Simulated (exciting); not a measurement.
# Electron–core-hole interaction in the F K spectrum of CaF2 (Fluorite)

Aim: the F K absorption edge of CaF2 (Fluorite) with the electron–hole interaction treated explicitly, and what each term of the kernel does. The measurement to meet: F K-edge XANES, fluorescence yield on CaF2 powder, reported in Investigation of per- and polyfluoroalkyl substances (PFAS) in soils and sewage sludges by fluorine K-edge XANES spectroscopy and combustion ion chromatography (pmc:8989862, 2021), with white line at 688 eV, first feature above at 691.3 eV and second feature above at 694.7 eV.

Calculated with exciting sodium; X-ray absorption, core-level Bethe-Salpeter equation, exchange and statically screened direct term, Tamm-Dancoff, all-electron LAPW+lo PBE.

**1. The starting structure**

It takes space group Fm-3m (No. 225, cubic). The conventional cell has a = 5.462 Å, b = 5.462 Å, c = 5.462 Å, α = 90.00°, β = 90.00°, γ = 90.00°. Nearest to Ca lie 8 F at 2.37 Å. F has 4 Ca at 2.37 Å nearest. Farther neighbours and most contacts between anions are not listed.

Coordinates:

```xyz
3
Lattice="0.0000 2.7310 2.7310 2.7310 0.0000 2.7310 2.7310 2.7310 0.0000" Properties=species:S:1:pos:R:3 pbc="T T T"
Ca    0.0000    0.0000    0.0000
F     4.0965    4.0965    4.0965
F     1.3655    1.3655    1.3655
```

Differences between curves are given as r.m.s. difference over r.m.s. height.

**2. Ground state**

The species files are the program's own, with muffin-tin radii set in the input.

Input file input.xml:

```
<input>
  <title>CaF2</title>
  <structure speciespath="." autormt="false" epslat="1.0e-5">
    <crystal>
      <basevect>0.0000000000 5.1608420454 5.1608420454</basevect>
      <basevect>5.1608420454 0.0000000000 5.1608420454</basevect>
      <basevect>5.1608420454 5.1608420454 0.0000000000</basevect>
    </crystal>
    <species speciesfile="Ca.xml" rmt="2.464">
      <atom coord="0.0000000000 0.0000000000 0.0000000000"/>
    </species>
    <species speciesfile="F.xml" rmt="1.871">
      <atom coord="0.7500000000 0.7500000000 0.7500000000"/>
      <atom coord="0.2500000000 0.2500000000 0.2500000000"/>
    </species>
  </structure>
  <groundstate do="fromscratch" xctype="GGA_PBE" ngridk="5 5 5" rgkmax="7" gmaxvr="14" nempty="8" swidth="0.001" maxscl="100" epsengy="1e-5"/>
</input>
```

Started as:

```
> OMP_NUM_THREADS=1 exciting
```

Output:

```text
EXCITING SODIUM started
********************************************************************************
* Ground-state run starting from atomic densities                              *
********************************************************************************
+ Starting initialization                                                      +
 Lattice vectors (cartesian) :
      0.0000000000      5.1608420454      5.1608420454
      5.1608420454      0.0000000000      5.1608420454
      5.1608420454      5.1608420454      0.0000000000
 Reciprocal lattice vectors (cartesian) :
     -0.6087364476      0.6087364476      0.6087364476
      0.6087364476     -0.6087364476      0.6087364476
      0.6087364476      0.6087364476     -0.6087364476
 Unit cell volume                           :     274.9107337371
 Brillouin zone volume                      :       0.9022936648
 Species :    1 (Ca)
     parameters loaded from                 :    Ca.xml
     name                                   :    calcium
     nuclear charge                         :     -20.00000000
     electronic charge                      :      20.00000000
     atomic mass                            :   73057.72470000
     muffin-tin radius                      :       2.46400000
     # of radial points in muffin-tin       :     350
     atomic positions (lattice) :
       1 :   0.00000000  0.00000000  0.00000000
 Species :    2 (F)
     parameters loaded from                 :    F.xml
     name                                   :    fluorine
     nuclear charge                         :      -9.00000000
     electronic charge                      :       9.00000000
     atomic mass                            :   34631.97043000
     muffin-tin radius                      :       1.87100000
     # of radial points in muffin-tin       :     250
     atomic positions (lattice) :
       1 :   0.75000000  0.75000000  0.75000000
       2 :   0.25000000  0.25000000  0.25000000
 Total number of atoms per unit cell        :       3
 Spin treatment                             :    spin-unpolarised
 Number of Bravais lattice symmetries       :      48
 Number of crystal symmetries               :      48
 k-point grid                               :       5    5    5
 Total number of k-points                   :      10
 k-point set is reduced with crystal symmetries
 R^MT_min * |G+k|_max (rgkmax)              :       7.00000000
 Species with R^MT_min                      :       2 (F)
 Maximum |G+k| for APW functions            :       3.74131480
 Maximum |G| for potential and density      :      14.00000000
 G-vector grid sizes                        :      36    36    36
 Total number of G-vectors                  :   12675
 Maximum angular momentum used for
     APW functions                          :       8
     computing H and O matrix elements      :       8
     potential and density                  :       8
     inner part of muffin-tin               :       2
 Total nuclear charge                       :     -38.00000000
 Total electronic charge                    :      38.00000000
 Total core charge                          :      14.00000000
 Total valence charge                       :      24.00000000
 Number of empty states                     :       8
 Total number of valence states             :      21
 Maximum Hamiltonian size                   :     277
 Maximum number of plane-waves              :     259
 Total number of local-orbitals             :      18
 Exchange-correlation type                  :      20
     Perdew-Burke-Ernzerhof, Phys. Rev. Lett. 77, 3865 (1996)
     Generalised gradient approximation (GGA)
 Smearing scheme                            :    Gaussian
 Smearing width                             :       0.00100000
 Using multisecant Broyden potential mixing
+ Ending initialization                                                        +
********************************************************************************
* Groundstate module started                                                   *
********************************************************************************
 Output level for this task is set to normal
+ Self-consistent loop started                                                 +
 Density and potential initialised from atomic data
+ SCF iteration number :    1                                                  +
 Total energy                               :      -885.65762712
 _______________________________________________________________
 Fermi energy                               :         0.04567180
 Kinetic energy                             :       883.89344553
 Coulomb energy                             :     -1711.96807038
 Exchange energy                            :       -56.13944368
 Correlation energy                         :        -1.44355859
 DOS at Fermi energy (states/Ha/cell)       :         0.00000000
 Electron charges :
     core                                   :        14.00000000
     core leakage                           :         0.00000001
     valence                                :        24.00000000
     interstitial                           :         1.71483858
     charge in muffin-tin spheres :
                  atom     1    Ca          :        18.13447221
                  atom     2     F          :         9.07534461
                  atom     3     F          :         9.07534461
     total charge in muffin-tins            :        36.28516142
     total charge                           :        38.00000000
 Estimated fundamental gap                  :         0.33599685
        valence-band maximum at    9      0.6000  0.4000  0.0000
     conduction-band minimum at    1      0.0000  0.0000  0.0000
[... further iterations ...]
| Convergence targets achieved. Performing final SCF iteration                 +
 Total energy                               :      -880.45323700
 _______________________________________________________________
 Fermi energy                               :         0.11581158
 Kinetic energy                             :       885.49175798
 Coulomb energy                             :     -1708.84522643
 Exchange energy                            :       -55.65808126
 Correlation energy                         :        -1.44168729
 DOS at Fermi energy (states/Ha/cell)       :         0.00000000
 Electron charges :
     core                                   :        14.00000000
     core leakage                           :         0.00000001
     valence                                :        24.00000000
     interstitial                           :         2.02616332
     charge in muffin-tin spheres :
                  atom     1    Ca          :        18.26409184
                  atom     2     F          :         8.85487242
                  atom     3     F          :         8.85487242
     total charge in muffin-tins            :        35.97383668
     total charge                           :        38.00000000
 Estimated fundamental gap                  :         0.27146711
        valence-band maximum at    9      0.6000  0.4000  0.0000
     conduction-band minimum at    1      0.0000  0.0000  0.0000
+ Self-consistent loop stopped                                                 +
 STATE.OUT is written
********************************************************************************
* Groundstate module stopped                                                   *
********************************************************************************
 Total time spent (seconds)                 :        30.84
- CAUTION! Warnings have been written in file WARNING.OUT !                    -
| EXCITING SODIUM stopped                                                      =
```

The job ended after 33 s (1 thread of Intel Xeon at 2.80GHz (Skylake/Cascade Lake), shared host).

The warnings file holds hints only, no warning.

The mesh shows a gap of 7.39 eV. Core levels (Dirac, from the valence top):

```csv
atom,level,energy (eV)
Ca,1s1/2,-3937.6
Ca,2s1/2,-402.9
Ca,2p1/2,-325.8
Ca,2p3/2,-322.1
F,1s1/2,-651.1
```

**3. A richer basis for the empty states**

Each species file gets more local orbitals, built from u and its energy derivative at 0.15 Ha and u at 0.9 Ha.

input.xml is that of step 2.

Input file SPECIES.xml, added lines:

```
<lo l="L">  <!-- L = 0, 1, 2 -->
  <wf matchingOrder="0" trialEnergy="0.1500" searchE="false"/>
  <wf matchingOrder="1" trialEnergy="0.1500" searchE="false"/>
  <wf matchingOrder="0" trialEnergy="0.9000" searchE="false"/>
</lo>
```

Started as:

```
> OMP_NUM_THREADS=1 exciting
```

Output:

```text
EXCITING SODIUM started
********************************************************************************
* Ground-state run starting from atomic densities                              *
********************************************************************************
+ Starting initialization                                                      +
[... lattice and species ...]
 Spin treatment                             :    spin-unpolarised
 Number of Bravais lattice symmetries       :      48
[...]
+ Self-consistent loop stopped                                                 +
 STATE.OUT is written
********************************************************************************
* Groundstate module stopped                                                   *
********************************************************************************
 Total time spent (seconds)                 :        30.34
- CAUTION! Warnings have been written in file WARNING.OUT !                    -
| EXCITING SODIUM stopped                                                      =
[key lines of the parts left out:]
Total energy                               :      -880.45463421
Fermi energy                               :         0.11610498
```

It took 32 s on 1 thread.

Against the first ground state the total energy moves by -13 meV an atom and the gap by -0.02 eV.

(Continued in part 2 of 2.)

[Banner, clock and machine lines of the logs are left out without a mark of their own.]

[Logs are printed without paths, hosts, clocks, repeated set-up lines and the standing remarks that a program may print on its own settings, such as how far it seeks lower states.]

[Hosts, paths, dates, database ids (printed as entryN), source tags and the programs' standing remarks are cut or masked in the printed files.]
